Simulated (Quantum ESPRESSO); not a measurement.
# Li2O (Fm-3m): a mode Grüneisen parameter, worked out

Aim: the Grüneisen parameter and the pressure coefficient of an optical mode of Li2O (Fm-3m).

Calculated with Quantum ESPRESSO 7.5; DFT PBE, scalar-relativistic, plane waves, PseudoDojo norm-conserving pseudopotentials.

## Step 1: The relaxed structure

The structure is cubic, space group Fm-3m (No. 225). The conventional cell has a = 4.622 Å, b = 4.622 Å, c = 4.622 Å, α = 90.00°, β = 90.00°, γ = 90.00°. Nearest to Li lie 4 O at 2.00 Å. Nearest to O lie 8 Li at 2.00 Å. Farther neighbours and most contacts between anions are not listed.

Coordinates:

```cif
data_structure
_symmetry_space_group_name_H-M 'P 1'
_symmetry_Int_Tables_number 1
_cell_length_a 3.2686
_cell_length_b 3.2686
_cell_length_c 3.2686
_cell_angle_alpha 60.000
_cell_angle_beta 60.000
_cell_angle_gamma 60.000
_cell_volume 24.69
loop_
_atom_site_label
_atom_site_type_symbol
_atom_site_fract_x
_atom_site_fract_y
_atom_site_fract_z
_atom_site_occupancy
Li1 Li 0.75000 0.75000 0.75000 1
Li2 Li 0.25000 0.25000 0.25000 1
O3 O 0.00000 0.00000 0.00000 1
```

This is the cell after its relaxation at this level of theory, not the database cell from which that began.

## Step 2: Runs at several volumes

The relaxed cell is scaled uniformly; in this structure symmetry fixes all atoms, so nothing has to be relaxed anew. Each volume gets a ground state and a response at Γ. The mode followed is the highest one without the macroscopic field, of symmetry T2g; longitudinal polar modes lie higher. Cutoff 92 Ry, k mesh 8×8×8.

From the response at V/V₀ = 0.97:

Log:

```text
[banners, grids, parts of the stress and lines that vanish by symmetry left out]
Program PHONON v.7.5
     Reading xml data from directory:

[...]
Exchange-correlation= PBE
                           (   1   4   3   4   0   0   0)
[...]
kinetic-energy cut-off    =      92.0000  Ry
     charge density cut-off    =     368.0000  Ry
     convergence threshold     =      1.0E-18
[...]
Exchange-correlation= PBE
                           (   1   4   3   4   0   0   0)
[...]
q = (   0.0000000   0.0000000   0.0000000 )
     49 Sym.Ops. (with q -> -q+G )
     G cutoff =  348.4852  (  19339 G-vectors)     FFT grid: ( 40, 40, 40)
     number of k points=    29
[...]
Mode symmetry, O_h (m-3m)  point group:
[...]
Dielectric constant
[...]
End of electric fields calculation
          Dielectric constant in cartesian axis
          (       2.893893159      -0.000000000       0.000000000 )
          (       0.000000000       2.893893159      -0.000000000 )
          (       0.000000000      -0.000000000       2.893893159 )
          Effective charges (d Force / dE) in cartesian axis without acoustic sum rule applied (asr)
           atom    1  Li    Mean Z*:        0.90124
      Ex  (        0.90124       -0.00000        0.00000 )
      Ey  (       -0.00000        0.90124        0.00000 )
      Ez  (       -0.00000        0.00000        0.90124 )
           atom    2  Li    Mean Z*:        0.90124
      Ex  (        0.90124       -0.00000       -0.00000 )
      Ey  (       -0.00000        0.90124       -0.00000 )
      Ez  (       -0.00000       -0.00000        0.90124 )
           atom    3  O     Mean Z*:       -1.80223
      Ex  (       -1.80223        0.00000        0.00000 )
      Ey  (        0.00000       -1.80223       -0.00000 )
      Ez  (        0.00000       -0.00000       -1.80223 )
          Effective charges Sum: Mean:        0.00025
[...]
Effective charges (d Force / dE) in cartesian axis with asr applied:
           atom    1  Li    Mean Z*:        0.90116
[...]
atom    2  Li    Mean Z*:        0.90116
[...]
atom    3  O     Mean Z*:       -1.80232
[...]
Representation #   1 modes #   1   2   3
[...]
End of self-consistent calculation
     Convergence has been achieved
     Representation #   2 modes #   4   5   6
[...]
End of self-consistent calculation
     Convergence has been achieved
     Representation #   3 modes #   7   8   9
[...]
End of self-consistent calculation
     Convergence has been achieved
[...]
Dielectric constant in cartesian axis
          (       2.893893159      -0.000000000       0.000000000 )
          (       0.000000000       2.893893159      -0.000000000 )
          (       0.000000000      -0.000000000       2.893893159 )
          Effective charges (d Force / dE) in cartesian axis without acoustic sum rule applied (asr)
           atom    1  Li    Mean Z*:        0.90124
      Ex  (        0.90124       -0.00000        0.00000 )
      Ey  (       -0.00000        0.90124        0.00000 )
      Ez  (       -0.00000        0.00000        0.90124 )
           atom    2  Li    Mean Z*:        0.90124
      Ex  (        0.90124       -0.00000       -0.00000 )
      Ey  (       -0.00000        0.90124       -0.00000 )
      Ez  (       -0.00000       -0.00000        0.90124 )
           atom    3  O     Mean Z*:       -1.80223
      Ex  (       -1.80223        0.00000        0.00000 )
      Ey  (        0.00000       -1.80223       -0.00000 )
      Ez  (        0.00000       -0.00000       -1.80223 )
          Effective charges Sum: Mean:        0.00025
[...]
Effective charges (d Force / dE) in cartesian axis with asr applied:
           atom    1  Li    Mean Z*:        0.90116
[...]
atom    2  Li    Mean Z*:        0.90116
[...]
atom    3  O     Mean Z*:       -1.80232
[...]
q = (    0.000000000   0.000000000   0.000000000 )
[...]
freq (    1) =       0.092753 [THz] =       3.093906 [cm-1]
     freq (    2) =       0.092753 [THz] =       3.093906 [cm-1]
     freq (    3) =       0.092753 [THz] =       3.093906 [cm-1]
     freq (    4) =      13.527113 [THz] =     451.215928 [cm-1]
     freq (    5) =      13.527113 [THz] =     451.215928 [cm-1]
     freq (    6) =      13.527113 [THz] =     451.215928 [cm-1]
     freq (    7) =      16.176303 [THz] =     539.583390 [cm-1]
     freq (    8) =      16.176303 [THz] =     539.583390 [cm-1]
     freq (    9) =      16.176303 [THz] =     539.583390 [cm-1]
[...]
Mode symmetry, O_h (m-3m)  point group:
     freq (   1-   3) =          3.1  [cm-1]   --> T_1u G_15  G_4- I
     freq (   4-   6) =        451.2  [cm-1]   --> T_1u G_15  G_4- I
     freq (   7-   9) =        539.6  [cm-1]   --> T_2g G_25' G_5+ R

   JOB DONE.
```

One volume, V/V₀ = 1, is held back as a test.

```csv
V/V₀,volume (Å³/atom),pressure (GPa),ω (cm⁻¹)
0.97,7.984,2.57,539.58
1,8.231,-0.01,held back
1.03,8.478,-2.23,504.80
```

## Step 3: The fit

The mode Grüneisen parameter is γ = −d ln ω / d ln V.

```csv
ln(V/V₀),ln ω
-0.0305,6.2908
0.0296,6.2242
```

A straight line through these points has the slope -1.110, so γ = 1.11; at V/V₀ = 1 it predicts ω = exp(6.2570 + 0.0000) = 521.64 cm⁻¹.

A parabola of pressure against ln V through V/V₀ = 0.97, 1 and 1.03 gives the bulk modulus B = −dP/d ln V = 80 GPa at V₀. With ω₀ from the fitted line the pressure coefficient follows as dω/dP = γ ω₀ / B = 1.11 × 521.6 / 80 = 7.25 cm⁻¹/GPa.

## Step 4: The run that was held back

Log:

```text
[banners, grids, parts of the stress and lines that vanish by symmetry left out]
[banner, memory and clock lines left out]
Program PHONON v.7.5

[...]
Exchange-correlation= PBE
                           (   1   4   3   4   0   0   0)
[...]
(   8 q-points):
[...]
kinetic-energy cut-off    =      92.0000  Ry
     charge density cut-off    =     368.0000  Ry
     convergence threshold     =      1.0E-18
[...]
Exchange-correlation= PBE
                           (   1   4   3   4   0   0   0)
[...]
q = (   0.0000000   0.0000000   0.0000000 )
     49 Sym.Ops. (with q -> -q+G )
     G cutoff =  355.6340  (  19795 G-vectors)     FFT grid: ( 40, 40, 40)
     number of k points=    29
[...]
Mode symmetry, O_h (m-3m)  point group:
[...]
Dielectric constant
[...]
End of electric fields calculation
          Dielectric constant in cartesian axis
          (       2.903054718      -0.000000000       0.000000000 )
          (      -0.000000000       2.903054718      -0.000000000 )
          (      -0.000000000      -0.000000000       2.903054718 )
          Effective charges (d Force / dE) in cartesian axis without acoustic sum rule applied (asr)
           atom    1  Li    Mean Z*:        0.90613
      Ex  (        0.90613       -0.00000       -0.00000 )
      Ey  (       -0.00000        0.90613        0.00000 )
      Ez  (       -0.00000        0.00000        0.90613 )
           atom    2  Li    Mean Z*:        0.90613
      Ex  (        0.90613        0.00000        0.00000 )
      Ey  (        0.00000        0.90613        0.00000 )
[...]
freq (   1-   1) =        217.9  [cm-1]   --> B_1u X_2' M_2'
     freq (   2-   3) =        263.0  [cm-1]   --> E_g  X_5  M_5
     freq (   4-   5) =        358.1  [cm-1]   --> E_u  X_5' M_5'
     freq (   6-   6) =        462.1  [cm-1]   --> A_2u X_4' M_4'
     freq (   7-   8) =        576.1  [cm-1]   --> E_u  X_5' M_5'
     freq (   9-   9) =        716.3  [cm-1]   --> A_1g X_1  M_1
[...]
Mode symmetry, D_2d (-42m) point group:
[...]
Convergence has been achieved
[...]
Convergence has been achieved
[...]
Convergence has been achieved
     Representation #   4 mode #   4
[...]
Convergence has been achieved
     Representation #   5 mode #   5
[...]
Convergence has been achieved
     Representation #   6 modes #   6   7
[...]
End of self-consistent calculation
     Convergence has been achieved
     Representation #   7 modes #   8   9
[...]
End of self-consistent calculation
     Convergence has been achieved
[...]
q = (   -0.353553391  -0.707106781   0.000000000 )
[...]
freq (    1) =       7.069848 [THz] =     235.824731 [cm-1]
     freq (    2) =       7.404079 [THz] =     246.973499 [cm-1]
     freq (    3) =      10.918916 [THz] =     364.215819 [cm-1]
     freq (    4) =      12.344451 [THz] =     411.766579 [cm-1]
[...]
freq (    8) =      18.822233 [THz] =     627.842125 [cm-1]
     freq (    9) =      19.477580 [THz] =     649.702131 [cm-1]
[...]
Mode symmetry, D_2d (-42m) point group:
     freq (   1-   1) =        235.8  [cm-1]   --> B_1  X_2  W_1'
     freq (   2-   2) =        247.0  [cm-1]   --> A_2  X_4  W_2'
     freq (   3-   3) =        364.2  [cm-1]   --> B_2  X_3  W_2
     freq (   4-   5) =        411.8  [cm-1]   --> E    X_5  W_3
     freq (   6-   7) =        453.0  [cm-1]   --> E    X_5  W_3
     freq (   8-   8) =        627.8  [cm-1]   --> B_2  X_3  W_2
     freq (   9-   9) =        649.7  [cm-1]   --> A_1  X_1  W_1
```

It gives 521.65 cm⁻¹ against the predicted 521.64 cm⁻¹, a miss of 0.01 cm⁻¹.

## Step 5: Results

```yaml
mode_grueneisen_parameter: 1.110
bulk_modulus: 79.9 GPa
pressure_coefficient: 7.25 cm⁻¹/GPa
```

The highest optical mode of Li2O (Fm-3m) without the LO-TO term stiffens by 7.25 cm⁻¹ a GPa near the relaxed volume, with γ = 1.11. The power law meets all 3 runs within 0.01 %. Such a coefficient turns a measured shift of this mode into a hydrostatic stress; uniaxial or biaxial stress splits the mode and needs deformation potentials. These are harmonic values at zero temperature for the structure held cubic, which a run at Γ can't show to be stable; the bulk modulus rests on three points.

Wall times in the study that this comes from, which may hold more runs than are used here (PBE, Li2O, 3 atoms, k-mesh 8×8×8, cutoff 92 Ry), all on 4 MPI ranks of Arm Neoverse V1, shared host:

| program | run | q-mesh | runs | wall time |
| --- | --- | --- | --- | --- |
| Quantum ESPRESSO's pw.x | SCF | – | 3 | 4.5 to 4.6 s each |
| Quantum ESPRESSO's ph.x | phonons by linear response | 4×4×4 | 1 | 30 min |
| Quantum ESPRESSO's ph.x | phonons by linear response | – | 2 | 73 to 77 s each |

Each time is that of one step. Some steps read the files of earlier runs, which need not all be listed here.

[Host names and launcher messages were left out of these logs when they were recorded.]

[Logs are printed without paths, hosts, clocks, repeated set-up lines and the standing remarks that a program may print on its own settings, such as how far it seeks lower states.]

[Hosts, paths, dates, database ids (printed as entryN), source tags and the programs' standing remarks are cut or masked in the printed files.]
